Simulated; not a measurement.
# The vacancy V_O in GaBO3 (R-3c) at charge −1

Wanted: the geometry of V_O at charge −1 in GaBO3 (R-3c), and the states that it brings. We take a cell of 80 host atoms with 1 O taken out.

Program: an electronic-structure code. Level of theory: plane-wave PAW DFT, PBEsol; relaxation and single points of a defect supercell at fixed charge in a uniform background. Results are calculated unless marked as measured.

## (1) The starting structure

The cell holds 79 atoms: 16 Ga, 16 B and 47 O. Its edges and angles: a = 10.832 Å, b = 10.832 Å, c = 10.832 Å, α = 50.1°, β = 50.1°, γ = 50.1°. It derives from GaBO3 (space group R-3c). Nearest the centre at fractional (0.625, 0.474, 0.276): B62 at 1.38 Å, Ga41 at 1.99 Å, Ga71 at 1.99 Å, O25 at 2.39 Å, O76 at 2.39 Å, O67 at 2.75 Å, O28 at 2.75 Å, O15 at 2.78 Å. The cell carries charge −1.

Structure file:

```xyz
79
Lattice="4.5849 2.6471 9.4498 -4.5849 2.6471 9.4498 0.0000 -5.2942 9.4498" Properties=species:S:1:pos:R:3 pbc="T T T"
Ga    0.0000    0.0000    7.0874
Ga    0.0000    0.0000    0.0000
B     0.0000    0.0000    3.5437
B     0.0000    0.0000   10.6311
O     0.9120    1.3235    8.2686
O    -1.6022    0.1281    8.2686
O     0.6902   -1.4516    8.2686
O     1.6022   -0.1281    5.9062
O    -0.6902    1.4516    5.9062
O    -0.9120   -1.3235    5.9062
Ga    0.0000   -2.6471   11.8123
Ga    0.0000   -2.6471    4.7249
B     0.0000   -2.6471    8.2686
B     0.0000   -2.6471   15.3560
O     0.9120   -1.3235   12.9935
O    -1.6022   -2.5190   12.9935
O     0.6902   -4.0987   12.9935
O     1.6022   -2.7752   10.6311
O    -0.6902   -1.1955   10.6311
O    -0.9120   -3.9706   10.6311
Ga   -2.2925    1.3235   11.8123
Ga   -2.2925    1.3235    4.7249
B    -2.2925    1.3235    8.2686
B    -2.2925    1.3235   15.3560
O    -1.3804    2.6471   12.9935
O    -3.8947    1.4516   12.9935
O    -1.6022   -0.1281   12.9935
O    -0.6902    1.1955   10.6311
O    -2.9827    2.7752   10.6311
O    -3.2045    0.0000   10.6311
Ga   -2.2925   -1.3235   16.5372
Ga   -2.2925   -1.3235    9.4498
B    -2.2925   -1.3235   12.9935
B    -2.2925   -1.3235   20.0809
O    -1.3804    0.0000   17.7185
O    -3.8947   -1.1955   17.7185
O    -1.6022   -2.7752   17.7185
O    -0.6902   -1.4516   15.3560
O    -2.9827    0.1281   15.3560
O    -3.2045   -2.6471   15.3560
Ga    2.2925    1.3235   11.8123
Ga    2.2925    1.3235    4.7249
B     2.2925    1.3235    8.2686
B     2.2925    1.3235   15.3560
O     3.2045    2.6471   12.9935
O     2.9827   -0.1281   12.9935
O     3.8947    1.1955   10.6311
O     1.6022    2.7752   10.6311
O     1.3804    0.0000   10.6311
Ga    2.2925   -1.3235   16.5372
Ga    2.2925   -1.3235    9.4498
B     2.2925   -1.3235   12.9935
B     2.2925   -1.3235   20.0809
O     3.2045    0.0000   17.7185
O     0.6902   -1.1955   17.7185
O     2.9827   -2.7752   17.7185
O     3.8947   -1.4516   15.3560
O     1.6022    0.1281   15.3560
O     1.3804   -2.6471   15.3560
Ga    0.0000    2.6471   16.5372
Ga    0.0000    2.6471    9.4498
B     0.0000    2.6471   12.9935
B     0.0000    2.6471   20.0809
O     0.9120    3.9706   17.7185
O    -1.6022    2.7752   17.7185
O     0.6902    1.1955   17.7185
O     1.6022    2.5190   15.3560
O    -0.6902    4.0987   15.3560
O    -0.9120    1.3235   15.3560
Ga    0.0000    0.0000   21.2622
Ga    0.0000    0.0000   14.1748
B     0.0000    0.0000   17.7185
B     0.0000    0.0000   24.8058
O     0.9120    1.3235   22.4434
O    -1.6022    0.1281   22.4434
O     0.6902   -1.4516   22.4434
O     1.6022   -0.1281   20.0809
O    -0.6902    1.4516   20.0809
O    -0.9120   -1.3235   20.0809
```

The host's dielectric constants go in as inputs: (3.90, 3.90, 3.48) for the electrons alone, (10.39, 10.39, 11.08) with the ions, from a response run on this crystal (DFPT, PBEsol) at that run's own cell.

The cell's shortest repeat is 9.2 Å.

The total moment is held at 1 μB.

## (2) Geometry, PBEsol

Random displacements of about 0.05 Å break the site symmetry at the start, so that the relaxation can reach a distorted minimum if there is one. Forces are taken at one point at (¼, ¼, ¼). The cell holds 1 electron more than the neutral one, with a uniform background that keeps it neutral on the whole. The electron count is odd, so at least one spin is unpaired; this run locks the moment at 1 μB.

Input file qm1_M1.relax/input.yaml:

```yaml
crystal:
  lattice:
    - [2.29245231, 1.32354796, 4.72492267]
    - [-2.29245231, 1.32354796, 4.72492267]
    - [0.0, -2.64709591, 4.72492267]
  atoms:
    - { symbol: Ga, position: [0.5, 0.5, 0.5] }
    - { symbol: Ga, position: [0.0, 0.0, 0.0] }
    - { symbol: B, position: [0.25, 0.25, 0.25] }
    - { symbol: B, position: [0.75, 0.75, 0.75] }
    - { symbol: O, position: [0.94892307, 0.55107693, 0.25] }
    - { symbol: O, position: [0.25, 0.94892307, 0.55107693] }
    - { symbol: O, position: [0.55107693, 0.25, 0.94892307] }
    - { symbol: O, position: [0.75, 0.05107693, 0.44892307] }
    - { symbol: O, position: [0.44892307, 0.75, 0.05107693] }
    - { symbol: O, position: [0.05107693, 0.44892307, 0.75] }
  supercell: [2, 2, 2]
  defects: [{ vacancy: 45 }]
total_charge: -1
basis:
  ecutwfc: 420
  xc_grid: 2
hamiltonian:
  xc: pbesol
kpoints:
  mp_grid: { grid: [1, 1, 1], shift: [0.25, 0.25, 0.25] }
magnetization:
  spin_polarized: true
  initial_magnetization: 1
  spin_locking: { lock_magnetization: hard }
scf:
  occupations: { method: fixed }
  max_iter: 100
output:
  forces: true
  charged_corrections: { epsilon: [3.9, 3.9, 3.48], static_epsilon: [10.39, 10.39, 11.08] }
relax:
  f_tol: 0.02
  max_steps: 80
  random_displacement: { amplitude: 0.05, seed: 7164 }
checkpoint:
  write: "../qm1_M1.relax.run"
  compress: false
  write_wavefunctions: true
  write_every: 100000
```

Command:

```
dft run input.yaml --threads 4 --pin off --max-ram 7536MiB --backend cpu --events-out ev --progress --plain --runs-dir out
```

Numbers of over 12 decimals in the logs are rounded to 6 here.

Output:

```text
[... repeated set-up lines and file paths are left out, and long positions are rounded to six places ...]
Engine: dft, x86_64-unknown-linux-gnu
Pseudopotentials: kind: paw
Pseudopotential: Ga, paw, valence charge 13, recommended cutoff 420 eV (normal), Ga.paw
Pseudopotential: B, paw, valence charge 3, recommended cutoff 420 eV (normal), B.paw
Pseudopotential: O, paw, valence charge 6, recommended cutoff 420 eV (normal), O.paw
Functional definition: PBEsol
  exchange = pbesol_x
  correlation = pbesol_c
Crystal: 79 atoms, lattice volume = 688.139 Å³
Basis set: ecut = 420 eV, 13447 PW (Γ), exchange–correlation on 150×150×150 points (8 copies of the dense FFT grid, shifted against one another)
Bands: 349, of which v1, the nominal top of the filled ones, is band 270 counted from 1 (269 counted from 0)
Symmetry: 1 space group operations
k-points: 1
Non-local potential: Ga, projectors of the file, l = 0: 2, l = 1: 2, l = 2: 3, l = 3: 1
Non-local potential: B, projectors of the file, l = 0: 2, l = 1: 2, l = 2: 1
Non-local potential: O, projectors of the file, l = 0: 2, l = 1: 2, l = 2: 1
PAW form: soft (Blöchl's): semilocal exchange-correlation on the pseudo side does not see the compensation charge
PAW frozen core: Ga, regenerated for the run's functional, and the local potential with it (the file was generated under x = pbe(κ = 0.804, μ = 0.219515), c = pbe(β = 0.066725))
PAW frozen core: B, regenerated for the run's functional, and the local potential with it (the file was generated under x = pbe(κ = 0.804, μ = 0.219515), c = pbe(β = 0.066725))
PAW frozen core: O, regenerated for the run's functional, and the local potential with it (the file was generated under x = pbe(κ = 0.804, μ = 0.219515), c = pbe(β = 0.066725))
PAW one-centre angular grid: Ga, 590 points (default); XC on 64 Gauss nodes
PAW one-centre angular grid: B, 110 points (default); XC on 64 Gauss nodes
PAW one-centre angular grid: O, 110 points (default); XC on 64 Gauss nodes
Initial density: superposition of atomic densities (chi_scale 0.1, normalization cell, long waves kept (reshape's long-wave potential 0.27 eV rms))
Starting moments: Σ|m| = 1 μB on 79 of 79 sites
Initial wavefunctions: pseudopotential atomic-orbital guess
Functional: x = pbesol(κ = 0.804, μ = 0.123457), c = pbesol(β = 0.046)
SCF iter   1: F=—  HF=-88748.752282 eV  |F-HF|=—  |Δ(HF+E_count)|=         —  Δρ=6.13e-2 (↑5.94e-2 ↓6.13e-2)  dr2=5.74e1  dr2_m=8.54e-2  M=1.000 μB ∫|m|=1.074 μB  β_m=0.30  ethr=3.10e-3  ⟨swp⟩=5.0  Hψ=1954  notcnv=0  defer=154
preconditioner: auto → Resta (q_TF=auto, 2.619 Å⁻¹)  ε∞=3.9  [insulator: Δε(μ)=0.407 eV  Ē_g=19.253 eV  n_scr=210 (ndim 8)  ℏωp=32.9 eV  f_vac=0.000  ε∞_Penn≈3.9]
spin=Collinear: Resta preconditioning applied to the charge; magnetization (m = ρ↑ − ρ↓) channel mixes plain (no charge-response kernel on spin).
SCF iter   2: F=—  HF=-88736.454406 eV  |F-HF|=—  |Δ(HF+E_count)|=    1.23e1  Δρ=3.97e-2 (↑3.81e-2 ↓3.97e-2)  dr2=2.28e1  dr2_m=2.20e-2  M=1.000 μB ∫|m|=1.075 μB  β_m=0.53  ethr=3.10e-3  ⟨swp⟩=2.0  Hψ=1176  notcnv=0  defer=148
SCF iter   3: F=—  HF=-88728.543105 eV  |F-HF|=—  |Δ(HF+E_count)|=    7.91e0  Δρ=9.40e-3 (↑9.36e-3 ↓9.40e-3)  dr2=1.61e0  dr2_m=1.71e-2  M=1.000 μB ∫|m|=1.112 μB  β_m=0.61  ethr=3.10e-3  ⟨swp⟩=3.0  Hψ=1004  notcnv=0  defer=155
SCF iter   4: F=—  HF=-88728.160623 eV  |F-HF|=—  |Δ(HF+E_count)|=   3.82e-1  Δρ=2.28e-3 (↑2.28e-3 ↓2.26e-3)  dr2=1.13e-1  dr2_m=4.07e-4  M=1.000 μB ∫|m|=1.131 μB  β_m=0.72  ethr=2.99e-4  ⟨swp⟩=2.0  Hψ=1169  notcnv=0  defer=155
SCF iter   5: F=—  HF=-88728.203514 eV  |F-HF|=—  |Δ(HF+E_count)|=   4.29e-2  Δρ=9.53e-4 (↑9.53e-4 ↓8.76e-4)  dr2=2.04e-2  dr2_m=1.90e-4  M=1.000 μB ∫|m|=1.137 μB  β_m=0.79  ethr=2.09e-5  ⟨swp⟩=2.5  Hψ=1001  notcnv=0  defer=155
SCF iter   6: F=—  HF=-88728.207115 eV  |F-HF|=—  |Δ(HF+E_count)|=   3.60e-3  Δρ=5.18e-4 (↑5.05e-4 ↓5.18e-4)  dr2=4.98e-3  dr2_m=6.19e-6  M=1.000 μB ∫|m|=1.139 μB  β_m=0.69  ethr=3.78e-6  ⟨swp⟩=3.0  Hψ=1093  notcnv=0  defer=155
SCF iter   7: F=—  HF=-88728.206473 eV  |F-HF|=—  |Δ(HF+E_count)|=   6.42e-4  Δρ=1.00e-4 (↑1.00e-4 ↓8.57e-5)  dr2=2.11e-4  dr2_m=5.90e-6  M=1.000 μB ∫|m|=1.140 μB  β_m=0.84  ethr=9.23e-7  ⟨swp⟩=2.0  Hψ=1237  notcnv=0  defer=155
SCF iter   8: F=—  HF=-88728.206689 eV  |F-HF|=—  |Δ(HF+E_count)|=   2.16e-4  Δρ=6.84e-5 (↑6.84e-5 ↓6.27e-5)  dr2=1.20e-4  dr2_m=1.91e-6  M=1.000 μB ∫|m|=1.140 μB  β_m=0.69  ethr=3.91e-8  ⟨swp⟩=2.0  Hψ=1089  notcnv=0  defer=155
SCF iter   9: F=—  HF=-88728.206653 eV  |F-HF|=—  |Δ(HF+E_count)|=   3.56e-5  Δρ=1.63e-5 (↑1.63e-5 ↓1.42e-5)  dr2=4.76e-6  dr2_m=2.34e-7  M=1.000 μB ∫|m|=1.140 μB  β_m=0.85  ethr=1.86e-9  ⟨swp⟩=2.0  Hψ=2264  notcnv=0
SCF iter  10: F=-88728.206656 eV  HF=-88728.206656 eV  |F-HF|=2.02e-7  |Δ(HF+E_count)|=   2.71e-6  Δρ=5.45e-6 (↑5.45e-6 ↓5.00e-6)  dr2=5.30e-7  dr2_m=2.39e-8  M=1.000 μB ∫|m|=1.140 μB  ethr=8.83e-10  ⟨swp⟩=3.0  Hψ=1684  notcnv=0
SCF 1 converged in 10 iterations: F = -88728.206656 eV  dr2 = 5.30e-7
  greatest PAW one-centre occupation: 0.998 electrons in one spin orbital (limit 2), on the Ga atom at site 69 (counted from 0), in its partial waves of l = 2
relax step   1: F+E_penalty+E_count = -88728.20665601 eV  Δ(F+E_penalty+E_count) = +0.000e0 eV  max|allowed force component| = 3.929e0 eV/Å  Δτ_max = 0.0000 Å  (10 SCF iters, dr2 threshold 1.00e-5 eV, accepted)
[... the SCF cycles and remarks between the steps are left out from here to the last step ...]
relax step   2: F+E_penalty+E_count = -88730.07733060 eV  Δ(F+E_penalty+E_count) = -1.871e0 eV  max|allowed force component| = 1.885e0 eV/Å  Δτ_max = 0.1323 Å  (6 SCF iters, dr2 threshold 1.00e-4 eV, accepted)
relax step   3: F+E_penalty+E_count = -88730.69880995 eV  Δ(F+E_penalty+E_count) = -6.215e-1 eV  max|allowed force component| = 4.121e-1 eV/Å  Δτ_max = 0.0789 Å  (6 SCF iters, dr2 threshold 1.00e-4 eV, accepted)
relax step   4: F+E_penalty+E_count = -88730.81691975 eV  Δ(F+E_penalty+E_count) = -1.181e-1 eV  max|allowed force component| = 3.189e-1 eV/Å  Δτ_max = 0.0263 Å  (8 SCF iters, dr2 threshold 1.06e-5 eV, accepted)
relax step   5: F+E_penalty+E_count = -88730.97794922 eV  Δ(F+E_penalty+E_count) = -1.610e-1 eV  max|allowed force component| = 4.347e-1 eV/Å  Δτ_max = 0.0694 Å  (7 SCF iters, dr2 threshold 6.35e-6 eV, accepted)
relax step   6: F+E_penalty+E_count = -88730.97620445 eV  Δ(F+E_penalty+E_count) = +1.745e-3 eV  max|allowed force component| = 3.946e-1 eV/Å  Δτ_max = 0.0685 Å  (6 SCF iters, dr2 threshold 1.00e-4 eV, rejected (line search))
[...]
relax step  13: F+E_penalty+E_count = -88731.07902681 eV  Δ(F+E_penalty+E_count) = -1.856e-3 eV  max|allowed force component| = 3.861e-2 eV/Å  Δτ_max = 0.0257 Å  (9 SCF iters, accepted)
relax step  14: F+E_penalty+E_count = -88731.08285682 eV  Δ(F+E_penalty+E_count) = -3.830e-3 eV  max|allowed force component| = 1.039e-1 eV/Å  Δτ_max = 0.0563 Å  (7 SCF iters, dr2 threshold 1.34e-6 eV, accepted)
relax step  15: F+E_penalty+E_count = -88731.07979525 eV  Δ(F+E_penalty+E_count) = +3.062e-3 eV  max|allowed force component| = 1.753e-1 eV/Å  Δτ_max = 0.0758 Å  (6 SCF iters, dr2 threshold 1.08e-5 eV, rejected (line search))
relax step  16: F+E_penalty+E_count = -88731.08169462 eV  Δ(F+E_penalty+E_count) = +1.162e-3 eV  max|allowed force component| = 1.293e-1 eV/Å  Δτ_max = 0.0379 Å  (8 SCF iters, rejected (line search))
relax step  17: F+E_penalty+E_count = -88731.08511812 eV  Δ(F+E_penalty+E_count) = -2.261e-3 eV  max|allowed force component| = 2.691e-2 eV/Å  Δτ_max = 0.0181 Å  (8 SCF iters, accepted)
SCF iter   1: F=—  HF=-88731.088081 eV  |F-HF|=—  |Δ(HF+E_count)|=         —  Δρ=1.01e-3 (↑9.20e-4 ↓1.01e-3)  dr2=1.09e-2  dr2_m=3.91e-4  M=1.000 μB ∫|m|=1.124 μB  β_m=0.30  ethr=1.61e-5  ⟨swp⟩=5.0  Hψ=1419  notcnv=0  defer=155
SCF iter   2: F=—  HF=-88731.086030 eV  |F-HF|=—  |Δ(HF+E_count)|=   2.05e-3  Δρ=6.96e-4 (↑6.31e-4 ↓6.96e-4)  dr2=4.96e-3  dr2_m=1.91e-4  M=1.000 μB ∫|m|=1.124 μB  β_m=0.60  ethr=2.02e-6  ⟨swp⟩=2.0  Hψ=1026  notcnv=0  defer=155
SCF iter   3: F=—  HF=-88731.084672 eV  |F-HF|=—  |Δ(HF+E_count)|=   1.36e-3  Δρ=8.61e-5 (↑8.61e-5 ↓7.71e-5)  dr2=1.31e-4  dr2_m=3.39e-6  M=1.000 μB ∫|m|=1.125 μB  β_m=0.59  ethr=9.20e-7  ⟨swp⟩=2.0  Hψ=992  notcnv=0  defer=155
SCF iter   4: F=—  HF=-88731.084701 eV  |F-HF|=—  |Δ(HF+E_count)|=   2.94e-5  Δρ=3.40e-5 (↑3.40e-5 ↓2.97e-5)  dr2=1.90e-5  dr2_m=4.80e-7  M=1.000 μB ∫|m|=1.125 μB  β_m=0.79  ethr=2.43e-8  ⟨swp⟩=2.5  Hψ=1057  notcnv=0  defer=151
SCF iter   5: F=—  HF=-88731.085794 eV  |F-HF|=—  |Δ(HF+E_count)|=   1.09e-3  Δρ=9.76e-6 (↑9.76e-6 ↓9.52e-6)  dr2=2.06e-6  dr2_m=2.79e-8  M=1.000 μB ∫|m|=1.125 μB  β_m=0.75  ethr=3.52e-9  ⟨swp⟩=2.0  Hψ=1056  notcnv=0  defer=151
SCF iter   6: F=—  HF=-88731.085794 eV  |F-HF|=—  |Δ(HF+E_count)|=   2.24e-7  Δρ=3.58e-6 (↑3.58e-6 ↓3.57e-6)  dr2=2.63e-7  dr2_m=1.93e-9  M=1.000 μB ∫|m|=1.125 μB  β_m=0.72  ethr=3.82e-10  ⟨swp⟩=2.0  Hψ=1064  notcnv=0  defer=151
SCF iter   7: F=-88731.085794 eV  HF=-88731.085794 eV  |F-HF|=7.57e-10  |Δ(HF+E_count)|=   5.11e-8  Δρ=1.07e-6 (↑9.85e-7 ↓1.07e-6)  dr2=2.65e-8  dr2_m=3.99e-10  M=1.000 μB ∫|m|=1.125 μB  ethr=1.86e-11  ⟨swp⟩=4.0  Hψ=1917  notcnv=0
SCF 18 converged in 7 iterations: F = -88731.085794 eV  dr2 = 2.65e-8
relax step  18: F+E_penalty+E_count = -88731.08579380 eV  Δ(F+E_penalty+E_count) = -6.757e-4 eV  max|allowed force component| = 9.338e-3 eV/Å  Δτ_max = 0.0200 Å  (7 SCF iters, accepted)
NSCF: frozen V_eff on 1 k-points
the band table was solved once a step of the walk had ended and its energy, with any forces and stress, was formed, with the checks that follow a solve (2853 applications of the Hamiltonian). They found nothing against the state; [...]
SCF converged after 7 iterations
Stability checked in part: among states of this total moment the steps that led to this state did not find it unstable. No probe was made; neither looks for a lower state of another moment (fixed_total_moment; see scf.lower_state_search)
Magnetization: 1.0000 μB (270.0000 up, 269.0000 down)
Absolute magnetization: 1.0605 μB (∫|ρ↑−ρ↓|, with the PAW one-centre terms)
Spin contamination: 0.0017 ħ² per cell (⟨S²⟩ above its minimum at these occupations)
Per-site moments (μB) at R_I (Å): [(0.000314876, 0.815154), (8.327378632491274e-5, 0.803402), (0.000555081, 0.566834), [... 76 left out ...]
Free energy (F): -88731.085794 eV
Harris-Foulkes:  -88731.085794 eV  (|F-HF|=7.57e-10)
Internal energy: -88731.085794 eV  (E = F + TS)
E sigma→0 (E₀):  -88731.085794 eV
Fermi energy:    11.231779 (↑ 11.231779, ↓ 8.334614) eV
--- Per-component energies (eV) ---
  E_band       = -606.788454
  E_kinetic    = 10946.762982
  E_local      = -44255.740080  (includes V_loc(G=0)·N_el)
  E_nonlocal   = 9436.192686
  E_hartree    = 18897.756859
  E_xc         = -5001.241685
  E_vxc        = -5901.572145  (∫ρ·V_xc dr)
  E_paw        = -39762.338514  (= ΣΔE_a)
  E_vpaw       = -8628.059486  (= ΣTr[D̂ρ^β])
  E_aug_tail   = 0.116232  (compensation charges beyond the density's cutoff)
  E_ewald      = -39008.295825
  E_core_change = 15.701552  (= ΣΔE_core)
  E_smearing   = -0.000000  (= −TS)
  E_closure    = -0.000000  (closes the sum)
  E_deformation_potential = -16.934401  (in the stress; not in F)
  Σ components = -88731.085794   (vs F -88731.085794, Δ=0.00e0)
--- Forces (eV/Å), atoms counted from 1 ---
  atom   1  Ga    -0.00012960     0.00055607     0.00016531
  atom   2  Ga     0.00031047    -0.00111220    -0.00005894
  [... 12 atoms left out ...]
  atom  15  O     -0.00051123    -0.00933868    -0.00437026
  [... 9 atoms left out ...]
  atom  25  O      0.00221189     0.00715603     0.00125670
  [... 1 atom left out ...]
  atom  27  O     -0.00559089    -0.00209010    -0.00324253
  atom  28  O     -0.00201177     0.00033651     0.00109021
  [... 12 atoms left out ...]
  atom  41  Ga    -0.00261440    -0.00474813     0.00752809
  [... 3 atoms left out ...]
  atom  45  O     -0.00040191     0.00157030     0.00185780
  [... 16 atoms left out ...]
  atom  62  B     -0.00661486    -0.00607147    -0.00283640
  [... 4 atoms left out ...]
  atom  67  O      0.00157990     0.00057451    -0.00334037
  [... 3 atoms left out ...]
  atom  71  Ga     0.00473464     0.00117973    -0.00722901
  [... 4 atoms left out ...]
  atom  76  O     -0.00282853     0.00887143     0.00419244
  [... 3 atoms left out ...]
  max |Σ_I F_I| component: 9.04e-5 eV/Å
--- Charged-cell corrections in eV (Makov–Payne, q = -1.000 e, ε = [10.390, 10.390, 11.080]) ---
  F (periodic)     = -88731.085794  (uncorrected; the corrections below are reported, never added to it)
  E_corr1          = +0.220341  (monopole, q²α_M/2ε̄L, of the cell on which ε is isotropic)
  F Makov-Payne    = -88730.865453  (F + E_corr1; no measured alignment; for a localised charge, not one spread in a band: unchecked)
  no potential alignment in this run, which stands beside a crystal: run the host's input off dft write-host-input, and read the two finished runs by dft place-levels (neither reads a slab, a wire or a sheet, whose cell leaves a vacuum)
--- Band table (eV) ---
  k-point 0 ↑: bands = ["-12.4265", "-12.0664", "-11.5823", "-11.5744", [... 341 left out ...] "20.1432", "20.2316", "20.3560", "20.4801"]
  k-point 0 ↓: bands = ["-12.4190", "-12.0572", "-11.5755", "-11.5687", [... 341 left out ...] "20.1660", "20.2528", "20.3722", "20.4996"]
--- Relaxed structure (18 steps of the walk, 13 accepted, 0 SCFs on fresh bases) ---
  F+E_penalty+E_count = -88731.08579380 eV   max|allowed force component| = 9.338e-3 eV/Å
  atoms:
    - { symbol: Ga, position: [0.251433, 0.250306, 0.247359] }
    - { symbol: Ga, position: [-0.002551, 0.002288, 0.003289] }
    [... 12 atoms left out ...]
    - { symbol: O, position: [0.470775, 0.270441, 0.626442] }
    [... 9 atoms left out ...]
    - { symbol: O, position: [0.480895, 0.750824, 0.139254] }
    [... 1 atom left out ...]
    - { symbol: O, position: [0.269040, 0.626387, 0.473293] }
    - { symbol: O, position: [0.372380, 0.524128, 0.224121] }
    [... 12 atoms left out ...]
    - { symbol: Ga, position: [0.724968, 0.297715, 0.244533] }
    [... 3 atoms left out ...]
    - { symbol: O, position: [0.977380, 0.276584, 0.123826] }
    [... 16 atoms left out ...]
    - { symbol: B, position: [0.630472, 0.595913, 0.136369] }
    [... 4 atoms left out ...]
    - { symbol: O, position: [0.872763, 0.524087, 0.226011] }
    [... 3 atoms left out ...]
    - { symbol: Ga, position: [0.508342, 0.504941, 0.486159] }
    [... 4 atoms left out ...]
    - { symbol: O, position: [0.777918, 0.616421, 0.981767] }
    [... 3 atoms left out ...]
```

Run time: 8.5 min. Hardware: 4 threads of Intel Xeon Platinum 8259CL at 2.50GHz (Skylake/Cascade Lake), shared host; peak memory 3.2 GiB; 33 min of CPU time.

The steps of the relaxation:

| step | energy less that of the first step (eV) | largest force component (eV/Å) |
| --- | --- | --- |
| 1 | 0.0000 | 3.9290 |
| 2 | -1.8707 | 1.8854 |
| 3 | -2.4922 | 0.4121 |
| 4 | -2.6103 | 0.3189 |
| 5 | -2.7713 | 0.4347 |
| 6 | -2.7695 | 0.3946 |
| 7 | -2.8429 | 0.2422 |
| 8 | -2.8092 | 0.4123 |
| 9 | -2.8686 | 0.0444 |
| 10 | -2.8698 | 0.0327 |
| 11 | -2.8705 | 0.0310 |
| 12 | -2.8661 | 0.2491 |
| 13 | -2.8724 | 0.0386 |
| 14 | -2.8762 | 0.1039 |
| 15 | -2.8731 | 0.1753 |
| 16 | -2.8750 | 0.1293 |
| 17 | -2.8785 | 0.0269 |
| 18 | -2.8791 | 0.0093 |

Relaxation steps 6, 8, 12, 15, 16 were tried and not accepted.

The atoms that moved most (Å, from the sites as typed, ahead of the random displacement, the mean shift of all atoms taken out):

| atom | dx | dy | dz | length |
| --- | --- | --- | --- | --- |
| Ga41 | -0.333 | 0.086 | 0.167 | 0.382 |
| B62 | 0.159 | -0.125 | -0.111 | 0.231 |
| O25 | 0.144 | -0.126 | -0.034 | 0.194 |
| O69 | -0.040 | 0.012 | 0.142 | 0.148 |
| O48 | 0.011 | 0.040 | -0.137 | 0.144 |
| O58 | 0.042 | -0.001 | 0.107 | 0.115 |
| Ga71 | 0.016 | 0.106 | -0.001 | 0.107 |
| O76 | 0.051 | -0.058 | 0.015 | 0.078 |

The largest force component ends at 0.0093 eV/Å, within the tolerance of 0.02 eV/Å. The energy fell by 2.88 eV, counted from the randomly displaced start.

The atoms nearest to the centre after the run:

| atom | distance (Å) |
| --- | --- |
| B62 | 1.203 |
| Ga41 | 1.627 |
| Ga71 | 1.908 |
| O25 | 2.206 |
| O76 | 2.336 |
| O67 | 2.723 |
| O46 | 2.739 |
| O28 | 2.787 |
| O45 | 2.799 |
| O15 | 2.816 |
| O27 | 2.819 |

(Part 1 of 2 ends here.)

[Logs are printed without paths, hosts, clocks, repeated set-up lines and the standing remarks that a program may print on its own settings, such as how far it seeks lower states.]

[Hosts, paths, dates, database ids (printed as entryN), source tags and the programs' standing remarks are cut or masked in the printed files.]

[A defect's name tells the site on which it was built; relaxed atoms can leave that site.]

[For some hosts the program warned that the k-mesh of the response run may be too coarse for force constants and the static dielectric constant; such warnings are not shown here.]
